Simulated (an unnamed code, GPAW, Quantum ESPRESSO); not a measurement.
# Bands by layer and vacuum level of monolayer T-MnBr2, part 4 of 7

How far below the vacuum do the levels of monolayer T-MnBr2 lie, and where along the normal do they sit?

unnamed code, Quantum ESPRESSO 7.5 and GPAW 26.7.0; DFT, LDA, plane-wave PAW, default files, scalar-relativistic (the session's first sound run).

So far, gap on the k-mesh (eV): step 2 (the crystal that the slab is cut from) 1.17.

### Step 5. The same cell in Quantum ESPRESSO

This step: DFT, LDA, plane waves, ultrasoft GBRV pseudopotentials, scalar-relativistic (Quantum ESPRESSO 7.5).

The main run's cell is run in Quantum ESPRESSO, with other potentials, to see which digits hang on the program.

Input file scf.in:

```
&control
  calculation = 'scf'
  prefix = 'pes'
  outdir = './tmp'
  pseudo_dir = './pp'
  tprnfor = .true.
/
&system
  ibrav = 0
  nat = 3
  ntyp = 2
  ecutwfc = 40.0
  ecutrho = 200.0
  occupations = 'smearing'
  nbnd = 24
  smearing = 'fd'
  degauss = 0.00147
  nspin = 2
  starting_magnetization(2) = 0.267
/
&electrons
  conv_thr = 3e-09
  mixing_beta = 0.3
  electron_maxstep = 120
  mixing_mode = 'local-TF'
/
ATOMIC_SPECIES
Br 79.9040 br_lda_v1.4.uspp.F.UPF
Mn 54.9380 mn_lda_v1.5.uspp.F.UPF
CELL_PARAMETERS angstrom
 3.670790680 0.000000000 -0.000000000
 -1.835395340 3.178997981 0.000000000
 -0.000000000 -0.000000000 18.008777509
ATOMIC_POSITIONS crystal
Br 0.333333333 0.666666667 0.583718582
Mn 0.666666667 0.333333333 0.500000000
Br -0.000000000 0.000000000 0.416281418
K_POINTS automatic
12 12 1 0 0 0
```

On the command line:

```
$ OMP_NUM_THREADS=1 mpirun -n 8 pw.x -nk 8 -in scf.in > scf.out
```

The log of the run:

```text
Program PWSCF v.7.5 starts

     This program is part of the open-source Quantum ESPRESSO suite
     for quantum simulation of materials; please cite
         "P. Giannozzi et al., J. Phys.:Condens. Matter 21 395502 (2009);
         "P. Giannozzi et al., J. Phys.:Condens. Matter 29 465901 (2017);
         "P. Giannozzi et al., J. Chem. Phys. 152 154105 (2020);
          URL
     in publications or presentations arising from this work. More details at

     Parallel version (MPI & OpenMP), running on       8 processor cores
     Number of MPI processes:                 8
     Threads/MPI process:                     1

     MPI processes distributed on     1 nodes

     Current dimensions of program PWSCF are:
     Max number of different atomic species (ntypx) = 10
     Max number of k-points (npk) =  40000
     Max angular momentum in pseudopotentials (lmaxx) =  4
     Message from routine setup:
     using ibrav=0 with symmetry is DISCOURAGED, use correct ibrav instead

     K-points division:     npool     =       8
     Subspace diagonalization in iterative solution of the eigenvalue problem:
     a serial algorithm will be used

     G-vector sticks info
     --------------------
     sticks:   dense  smooth     PW     G-vecs:    dense   smooth      PW
     Sum         661     517    163                67689    48245    8025

     Using Slab Decomposition

     bravais-lattice index     =            0
     lattice parameter (alat)  =       6.9368  a.u.
     unit-cell volume          =    1418.1779 (a.u.)^3
     number of atoms/cell      =            3
     number of atomic types    =            2
     number of electrons       =        29.00
     number of Kohn-Sham states=           24
     kinetic-energy cutoff     =      40.0000  Ry
     charge density cutoff     =     200.0000  Ry
     scf convergence threshold =      3.0E-09
     mixing beta               =       0.3000
     number of iterations used =            8  local-TF  mixing
     Exchange-correlation=  SLA  PZ   NOGX NOGC
                           (   1   1   0   0   0   0   0)

     celldm(1)=   6.936789  celldm(2)=   0.000000  celldm(3)=   0.000000
     celldm(4)=   0.000000  celldm(5)=   0.000000  celldm(6)=   0.000000

     crystal axes: (cart. coord. in units of alat)
               a(1) = (   1.000000   0.000000  -0.000000 )
               a(2) = (  -0.500000   0.866025   0.000000 )
               a(3) = (  -0.000000  -0.000000   4.905967 )

     reciprocal axes: (cart. coord. in units 2 pi/alat)
               b(1) = (  1.000000  0.577350  0.000000 )
               b(2) = (  0.000000  1.154701  0.000000 )
               b(3) = (  0.000000  0.000000  0.203833 )

     PseudoPot. # 1 for Br read from file:
     ./pp/br_lda_v1.4.uspp.F.UPF
     Pseudo is Ultrasoft + core correction, Zval =  7.0
     Generated by new atomic code, or converted to UPF format
     Using radial grid of  879 points,  6 beta functions with:
                l(1) =   0
                l(2) =   0
                l(3) =   1
                l(4) =   1
                l(5) =   2
                l(6) =   2
     Q(r) pseudized with  8 coefficients,  rinner =    1.100   1.100   1.100
                                                       1.100   1.100

     PseudoPot. # 2 for Mn read from file:
     ./pp/mn_lda_v1.5.uspp.F.UPF
     Pseudo is Ultrasoft + core correction, Zval = 15.0
     Generated by new atomic code, or converted to UPF format
     Using radial grid of  859 points,  6 beta functions with:
                l(1) =   0
                l(2) =   0
                l(3) =   1
                l(4) =   1
                l(5) =   2
                l(6) =   2
     Q(r) pseudized with  8 coefficients,  rinner =    0.950   0.950   0.950
                                                       0.950   0.950

     atomic species   valence    mass     pseudopotential
     Br                7.00    79.90400     Br( 1.00)
     Mn               15.00    54.93800     Mn( 1.00)

     Starting magnetic structure
     atomic species   magnetization
     Br              0.000
     Mn              0.267

     12 Sym. Ops., with inversion, found ( 6 have fractional translation)

   Cartesian axes

     site n.     atom                  positions (alat units)
         1        Br     tau(   1) = (  -0.0000000   0.5773503   2.8637040  )
         2        Mn     tau(   2) = (   0.5000000   0.2886751   2.4529834  )
         3        Br     tau(   3) = (  -0.0000000   0.0000000   2.0422629  )

     number of k points=    19  Fermi-Dirac smearing, width (Ry)=  0.0015
                       cart. coord. in units 2pi/alat
        k(    1) = (   0.0000000   0.0000000   0.0000000), wk =   0.0069444
        k(    2) = (   0.0000000   0.0962250   0.0000000), wk =   0.0416667
        k(    3) = (   0.0000000   0.1924501   0.0000000), wk =   0.0416667
        k(    4) = (   0.0000000   0.2886751   0.0000000), wk =   0.0416667
        k(    5) = (   0.0000000   0.3849002   0.0000000), wk =   0.0416667
        k(    6) = (   0.0000000   0.4811252   0.0000000), wk =   0.0416667
        k(    7) = (   0.0000000  -0.5773503   0.0000000), wk =   0.0208333
        k(    8) = (   0.0833333   0.1443376   0.0000000), wk =   0.0416667
        k(    9) = (   0.0833333   0.2405626   0.0000000), wk =   0.0833333
        k(   10) = (   0.0833333   0.3367877   0.0000000), wk =   0.0833333
        k(   11) = (   0.0833333   0.4330127   0.0000000), wk =   0.0833333
        k(   12) = (   0.0833333   0.5292377   0.0000000), wk =   0.0833333
        k(   13) = (   0.1666667   0.2886751   0.0000000), wk =   0.0416667
        k(   14) = (   0.1666667   0.3849002   0.0000000), wk =   0.0833333
        k(   15) = (   0.1666667   0.4811252   0.0000000), wk =   0.0833333
        k(   16) = (   0.1666667   0.5773503   0.0000000), wk =   0.0416667
        k(   17) = (   0.2500000   0.4330127   0.0000000), wk =   0.0416667
        k(   18) = (   0.2500000   0.5292377   0.0000000), wk =   0.0833333
        k(   19) = (   0.3333333   0.5773503   0.0000000), wk =   0.0138889

     Dense  grid:    67689 G-vectors     FFT dimensions: (  36,  36, 160)

     Smooth grid:    48245 G-vectors     FFT dimensions: (  27,  27, 144)

     Check: negative core charge=   -0.000011
     Generating pointlists ...
     new r_m :   0.2923 (alat units)  2.0274 (a.u.) for type    1
[...]
ethr =  1.87E-08,  avg # of iterations =  1.4

     negative rho (up, down):  1.962E-04 7.880E-04

     total energy              =    -304.42224977 Ry
     estimated scf accuracy    <       0.00000070 Ry

     total magnetization       =     5.00 Bohr mag/cell
     absolute magnetization    =     5.00 Bohr mag/cell

     iteration # 11     ecut=    40.00 Ry     beta= 0.30
     Davidson diagonalization with overlap
     ethr =  2.43E-09,  avg # of iterations =  1.9

     negative rho (up, down):  2.165E-04 8.118E-04

     total energy              =    -304.42224986 Ry
     estimated scf accuracy    <       0.00000018 Ry

     total magnetization       =     5.00 Bohr mag/cell
     absolute magnetization    =     5.00 Bohr mag/cell

     iteration # 12     ecut=    40.00 Ry     beta= 0.30
     Davidson diagonalization with overlap
     ethr =  6.16E-10,  avg # of iterations =  2.4

     negative rho (up, down):  2.188E-04 8.166E-04

     total energy              =    -304.42224990 Ry
     estimated scf accuracy    <       0.00000011 Ry

     total magnetization       =     5.00 Bohr mag/cell
     absolute magnetization    =     5.00 Bohr mag/cell

     iteration # 13     ecut=    40.00 Ry     beta= 0.30
     Davidson diagonalization with overlap
     ethr =  3.85E-10,  avg # of iterations =  1.6

     negative rho (up, down):  2.199E-04 8.191E-04

     total energy              =    -304.42224990 Ry
     estimated scf accuracy    <       0.00000001 Ry

     total magnetization       =     5.00 Bohr mag/cell
     absolute magnetization    =     5.00 Bohr mag/cell

     iteration # 14     ecut=    40.00 Ry     beta= 0.30
     Davidson diagonalization with overlap
     ethr =  4.27E-11,  avg # of iterations =  2.4

     negative rho (up, down):  2.215E-04 8.240E-04

     Magnetic moment per site  (integrated on atomic sphere of radius R)
     atom   1 (R=0.292)  charge=  5.0186  magn=  0.1382
     atom   2 (R=0.292)  charge= 13.2601  magn=  4.2866
     atom   3 (R=0.292)  charge=  5.0186  magn=  0.1382

     End of self-consistent calculation

 ------ SPIN UP ------------

          k = 0.0000 0.0000 0.0000 (  5967 PWs)   bands (ev):

   -82.0866 -51.1973 -51.1973 -51.1859 -17.5477 -16.9283  -7.1422  -5.6171
    -5.6171  -4.2550  -3.9953  -3.9953  -3.6362  -3.3612  -3.3612  -1.5374
    -1.5374   1.5878   2.7509   3.4559   3.5921   4.7042   5.5054   6.1519

          k = 0.0000 0.0962 0.0000 (  5978 PWs)   bands (ev):

   -82.0866 -51.1978 -51.1974 -51.1859 -17.5040 -16.9072  -7.0817  -5.7482
    -5.6027  -4.2391  -4.1522  -4.1163  -3.8147  -3.2954  -3.2669  -1.7798
    -1.5811   1.8902   3.1263   3.5634   3.6990   4.7593   5.5579   5.8638

          k = 0.0000 0.1925 0.0000 (  6004 PWs)   bands (ev):

   -82.0865 -51.1991 -51.1978 -51.1857 -17.3804 -16.8495  -6.9203  -6.0276
    -5.5684  -4.9635  -4.3420  -4.0353  -3.8923  -3.2343  -3.2244  -2.1835
    -1.6677   2.5573   3.6383   3.8643   4.1013   4.7978   5.5402   5.8796

          k = 0.0000 0.2887 0.0000 (  6050 PWs)   bands (ev):

   -82.0864 -51.2009 -51.1982 -51.1854 -17.1991 -16.7713  -6.7723  -6.3253
    -5.6576  -5.5400  -4.5282  -4.2060  -3.9480  -3.2924  -3.2560  -2.2658
    -1.7206   3.1190   3.4361   4.2683   4.4954   5.1944   5.7248   6.4706

          k = 0.0000 0.3849 0.0000 (  6052 PWs)   bands (ev):

   -82.0863 -51.2027 -51.1987 -51.1851 -16.9971 -16.6986  -7.0187  -6.5190
    -5.8347  -5.5458  -4.6096  -4.5896  -3.9938  -3.4467  -3.3279  -2.0655
    -1.7231   2.7354   3.4964   4.7487   4.8913   5.5798   6.0294   6.2264

          k = 0.0000 0.4811 0.0000 (  6062 PWs)   bands (ev):

   -82.0862 -51.2041 -51.1990 -51.1849 -16.8211 -16.6622  -7.4192  -6.6267
[...]
k = 0.0000-0.5774 0.0000 (  6046 PWs)   bands (ev):

[...]
k = 0.0833 0.1443 0.0000 (  6043 PWs)   bands (ev):

[...]
k = 0.0833 0.2406 0.0000 (  6031 PWs)   bands (ev):

[...]
k = 0.0833 0.3368 0.0000 (  6069 PWs)   bands (ev):

[...]
k = 0.0833 0.4330 0.0000 (  6067 PWs)   bands (ev):

[...]
k = 0.0833 0.5292 0.0000 (  6071 PWs)   bands (ev):

[...]
k = 0.1667 0.2887 0.0000 (  6053 PWs)   bands (ev):

[...]
k = 0.1667 0.3849 0.0000 (  6076 PWs)   bands (ev):

[...]
k = 0.1667 0.4811 0.0000 (  6086 PWs)   bands (ev):

[...]
k = 0.1667 0.5774 0.0000 (  6091 PWs)   bands (ev):

[...]
k = 0.2500 0.4330 0.0000 (  6107 PWs)   bands (ev):

[...]
------ SPIN DOWN ----------

[...]
k = 0.0000-0.5774 0.0000 (  6046 PWs)   bands (ev):

[...]
k = 0.0833 0.5292 0.0000 (  6071 PWs)   bands (ev):

[...]
k = 0.1667 0.2887 0.0000 (  6053 PWs)   bands (ev):

[...]
k = 0.1667 0.3849 0.0000 (  6076 PWs)   bands (ev):

[...]
k = 0.1667 0.4811 0.0000 (  6086 PWs)   bands (ev):

[...]
k = 0.1667 0.5774 0.0000 (  6091 PWs)   bands (ev):

[...]
k = 0.2500 0.4330 0.0000 (  6107 PWs)   bands (ev):

[...]
-5.4253  -4.8400  -4.8388  -4.3283  -0.1643  -0.0211   0.2659   0.7890
     1.1942   4.1750   4.8536   5.3367   6.0735   6.7529   6.8520   6.9321

          k = 0.2500 0.5292 0.0000 (  6085 PWs)   bands (ev):

   -77.3747 -46.6454 -46.6424 -46.6183 -16.5007 -16.4399  -6.5987  -6.1219
    -5.6861  -5.0827  -4.6790  -4.4820  -0.1610   0.1145   0.2214   0.8680
     1.1445   4.0560   5.0923   5.4846   6.6868   6.9686   7.1253   7.2854

          k = 0.3333 0.5774 0.0000 (  6081 PWs)   bands (ev):

   -77.3746 -46.6441 -46.6441 -46.6182 -16.4505 -16.4505  -6.3915  -6.0496
    -6.0496  -5.2605  -4.5720  -4.5720  -0.0429   0.1429   0.1429   0.9860
     0.9860   4.1492   5.3788   5.3788   6.8747   7.1927   7.3831   7.3831

     the Fermi energy is    -1.1905 ev

!    total energy              =    -304.42224990 Ry
     estimated scf accuracy    <          6.9E-10 Ry
     smearing contrib. (-TS)   =      -0.00000000 Ry
     internal energy E=F+TS    =    -304.42224990 Ry

     The total energy is F=E-TS. E is the sum of the following terms:
     one-electron contribution =   -1013.76675555 Ry
     hartree contribution      =     508.26513642 Ry
     xc contribution           =     -78.13019432 Ry
     ewald contribution        =     279.20956355 Ry

     total magnetization       =     5.00 Bohr mag/cell
     absolute magnetization    =     5.00 Bohr mag/cell

     convergence has been achieved in  14 iterations

     negative rho (up, down):  2.215E-04 8.240E-04

     Forces acting on atoms (cartesian axes, Ry/au):

     atom    1 type  1   force =    -0.00000000   -0.00000000    0.00319777
     atom    2 type  2   force =     0.00000000    0.00000000    0.00000000
     atom    3 type  1   force =    -0.00000000    0.00000000   -0.00319777

     Total force =     0.004522     Total SCF correction =     0.000009

     XML data file, charge density, pseudopotentials, collected wavefunctions

     Called by init_run:

     Called by electrons:

     Called by c_bands:

     Called by *egterg:

     Called by h_psi:

     General routines

     Parallel routines

=------------------------------------------------------------------------------=
   JOB DONE.
=------------------------------------------------------------------------------=
```

Numbers from this step:

- free energy: -4141.8757 eV
- Fermi energy: -1.191 eV
- absolute magnetization: 5 μB
- magnetization: 5 μB
- site moments: 0.1382, 4.287, 0.1382 μB
- gap on the k-mesh: 0.7032 eV

The cell carries a net spin moment of 5.00 μB and an absolute one of 5.00 μB.

### Step 6. Quantum ESPRESSO: planar potential

pp.x writes the bare plus Hartree potential and average.x takes its planar mean, whose flat part in the vacuum is the vacuum level.

Input file pp.in:

```
&inputpp
  prefix = 'pes'
  outdir = './tmp'
  filplot = 'v.dat'
  plot_num = 11
/
```

Input file average.in:

```
1
v.dat
1.0
400
3
3.779
```

On the command line:

```
$ OMP_NUM_THREADS=1 pp.x -in pp.in > pp.out
$ OMP_NUM_THREADS=1 average.x < average.in > average.out
```

The log of the run:

```text
[banner, memory and clock lines left out]
Program POST-PROC v.7.5 starts

          URL

     ./tmp/pes.save/

     IMPORTANT: XC functional enforced from input :
     Exchange-correlation= PZ
                           (   1   1   0   0   0   0   0)
     Any further DFT definition will be discarded
     Please, verify this is what you really want

     G-vector sticks info

     Check: negative core charge=   -0.000011

     negative rho (up, down):  2.215E-04 8.240E-04

     Calling punch_plot, plot_num =  11
     Writing data to file  v.dat
     Message from routine chdens:
     namelist plot not found or invalid, exiting
```

This step gave:

```yaml
ionisation_potential_upper_face: 5.608 eV
upper_vacuum_level_less_the_lowest_empty_level_kohn_sham_affinity: 4.905 eV
ionisation_potential_lower_face: 5.608 eV
```

From the valence-band maximum. The planar mean, electrostatic potential by z:

z (Å), planar mean, electrostatic potential (eV) and a bar from the least value:
```
      0.0        5.6 ###########################
      0.5        5.6 ###########################
      1.0        5.6 ###########################
      1.5        5.6 ###########################
      2.0        5.6 ###########################
      2.5        5.6 ###########################
      3.0        5.6 ###########################
      3.5        5.6 ###########################
      4.0        5.6 ###########################
      4.5        5.6 ###########################
      5.0        5.6 ###########################
      5.5        5.5 ###########################
      6.0        5.2 ###########################
      6.5        3.6 ########################
      7.0       -0.4 ##################
      7.5        7.6 ##############################
      8.0       -2.8 ###############
      8.5       -5.2 ############
      9.0      -13.1 
      9.5       -5.3 ###########
     10.0       -3.0 ###############
     10.5        7.6 ##############################
     11.0       -0.3 ##################
     11.5        3.5 ########################
     12.0        5.2 ###########################
     12.5        5.5 ###########################
     13.0        5.6 ###########################
     13.5        5.6 ###########################
     14.0        5.6 ###########################
     14.5        5.6 ###########################
     15.0        5.6 ###########################
     15.5        5.6 ###########################
     16.0        5.6 ###########################
     16.5        5.6 ###########################
     17.0        5.6 ###########################
     17.5        5.6 ###########################
```

(Part 4 of 7 ends here.)

[Logs are printed without paths, hosts, clocks, repeated set-up lines and the standing remarks that a program may print on its own settings, such as how far it seeks lower states.]

[Hosts, paths, dates, database ids (printed as entryN), source tags and the programs' standing remarks are cut or masked in the printed files.]

[Maps of the electrostatic potential energy from the unnamed code leave out the sawtooth potential of an applied field or a dipole correction, so their vacuum need not be flat; work functions include it.]
